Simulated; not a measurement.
Consider Mg2Si (Fm-3m).

The structure is cubic, space group Fm-3m (No. 225). The conventional cell has a = 6.350 Å, b = 6.350 Å, c = 6.350 Å, α = 90.00°, β = 90.00°, γ = 90.00°. Nearest to Mg lie 4 Si at 2.75 Å. Nearest to Si lie 8 Mg at 2.75 Å. Farther neighbours are not listed.

```
Mg Si
1.0
     0.00000    3.17500    3.17500
     3.17500    0.00000    3.17500
     3.17500    3.17500    0.00000
Mg Si
2 1
Cartesian
  1.5875 1.5875 1.5875
  4.7625 4.7625 4.7625
  0.0000 0.0000 0.0000
```

The cell and positions come from the Crystallography Open Database and are kept as given unless a step says otherwise.

Gaps computed with an electronic-structure code without a self-energy: LDA 0.16 eV, PBEsol 0.12 eV, PBE 0.20 eV and PBE0 1.21 eV.

Estimate the G0W0@PBE gap with 4×4×4 mesh, 411 empty bands, screening to 200 eV, PAW set soft_1 files.

About 0.55 eV: on its mesh the run moves the gap from 0.17 eV by +0.37 eV. Among the scalar-relativistic levels given, PBE is nearest (−0.35 eV). Bands and cutoff are finite, so the gap is not at the basis limit. The miss can reach some tenths of an eV and take either sign; the mesh is an error of its own. The 4×4×4 mesh is coarse for this cell (its supercell is 18 Å along the shortest edge). The RPA ε∞ on it, from the PBE start, is 28.22; such meshes misread the long-range screening, most where the gap is narrow. The RPA ε∞ on this mesh reaches over 25; with a narrow direct gap a coarse mesh can overstate it, and the correction is then too small.

Measured cost of this study's runs, whether or not they are used above (Mg2Si, 3 atoms, cutoff 420 eV), all on 1 × NVIDIA H100 80GB HBM3 (shared by up to 6 runs) with 3 threads of AMD EPYC 7R13 (Zen 3), shared host:

| run | level | k-mesh | empty bands | screening cutoff | frequencies | wall time |
| --- | --- | --- | --- | --- | --- | --- |
| SCF and bands | PBE | 6×6×6 | – | – | – | 2.7 s |
| G0W0 | PBE | 4×4×4 | 411 | 200 eV | contour deformation | 15 s |
| SCF and bands | PBE0 | 4×4×4 | – | – | – | 13 s |
| SCF and bands | LDA | 6×6×6 | – | – | – | 10 s |
| SCF and bands | PBEsol | 6×6×6 | – | – | – | 8.2 s |

[Paths, hosts, dates, memory and timing lines, banners, echoed tables and standing remarks are left out of the program output.]

[Logs are printed without paths, hosts, clocks, repeated set-up lines and the standing remarks that a program may print on its own settings, such as how far it seeks lower states.]

[Runs of the session that timed out or met a known fault of the program may be left out.]

[Cells called generated may have been cut or substituted from an entry of the Crystallography Open Database or the Materials Project.]

[Hosts, paths, dates, database ids (printed as entryN), source tags and the programs' standing remarks are cut or masked in the printed files.]
